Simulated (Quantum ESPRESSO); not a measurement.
The As K edge of atom 2 in SrAs2O6 (P-31m), with 6 O at 1.84 Å (distorted octahedral, site symmetry 32), was computed in 2 ways: full core hole (charged cell) and no core hole. Program and functional: Quantum ESPRESSO XSpectra, LDA, Lorentzian half width 1.07 eV up to 4 eV, rising linearly to 1.75 eV at 25 eV (not a setting of the program: the run's 0.4 eV curve was folded afterwards with a further Lorentzian); cells of 9 atoms.

Each run is counted from its own lowest empty level or Fermi level and scaled to a mean of 1 over its first 20 eV. (XSpectra's own axis starts at xe0, in the gap; it has been shifted.)

```
E (eV)  run 1  run 2
  -2.0   0.10   0.12
  -1.0   0.12   0.16
   0.0   0.16   0.22
   1.0   0.22   0.32
   2.0   0.33   0.52
   3.0   0.58   0.99
   4.0   1.09   2.18
   5.0   1.63   3.52
   6.0   2.10   2.99
   7.0   2.56   1.96
   8.0   2.42   1.38
   9.0   1.98   1.11
  10.0   1.35   0.82
  11.0   0.95   0.60
  12.0   0.75   0.51
  13.0   0.64   0.45
  14.0   0.59   0.40
  15.0   0.58   0.39
  16.0   0.53   0.41
  17.0   0.49   0.41
  18.0   0.46   0.38
  19.0   0.44   0.36
  20.0   0.42   0.36
  21.0   0.41   0.36
  22.0   0.41   0.37
  23.0   0.43   0.37
  24.0   0.44   0.39
  25.0   0.46   0.41
  26.0   0.50   0.44
  27.0   0.56   0.48
  28.0   0.62   0.54
  29.0   0.64   0.58
  30.0   0.59   0.56
  31.0   0.52   0.51
  32.0   0.46   0.44
```

**Question.** Which run is which?

Run 1: no core hole (area from −2 to 6 eV 5.2, main maxima 7.3 eV (2.58) and 28.7 eV (0.64)). Run 2: full core hole (charged cell) (area from −2 to 6 eV 9.6, main maxima 5.2 eV (3.59) and 29.2 eV (0.58)). With each curve scaled to its own mean, the area from −2 to 6 eV with the hole is 9.6 against 5.2, and the centre of weight from −1 to 20 eV moves by -1.3 eV: the hole pulls the absorber's empty states down.

Wall times in the study that this comes from, which may hold more runs than are used here (LDA, SrAs2O6, 9 atoms, cutoff 47 Ry), all on 4 MPI ranks of Intel Xeon Platinum 8488C (Sapphire Rapids), shared host:

| program | run | k-mesh | core hole | wall time |
| --- | --- | --- | --- | --- |
| Quantum ESPRESSO's pw.x | SCF | 6×6×5 | – | 57 s |
| Quantum ESPRESSO's xspectra.x | absorption spectrum | 4×4×4 | – | 57 s |
| Quantum ESPRESSO's pw.x | SCF | 4×4×4 | FCH | 19 s |
| Quantum ESPRESSO's xspectra.x | absorption spectrum | 4×4×4 | FCH | 54 s |

Each time is that of one step. Some steps read the files of earlier runs, which need not all be listed here.

[Banner, clock and machine lines of the logs are left out without a mark of their own.]

[Logs are printed without paths, hosts, clocks, repeated set-up lines and the standing remarks that a program may print on its own settings, such as how far it seeks lower states.]

[Hosts, paths, dates, database ids (printed as entryN), source tags and the programs' standing remarks are cut or masked in the printed files.]

[Lists of maxima count a maximum above −3 eV only where it reaches 4 % of the highest in the window and stands out from its surroundings by 2 % of it (1.5 % where it reaches 55 %); shoulders and weaker maxima are passed over, and of the rest the first, up to two pre-edge ones and the few strongest are named.]

[This study's Quantum ESPRESSO runs used version 7.5.]
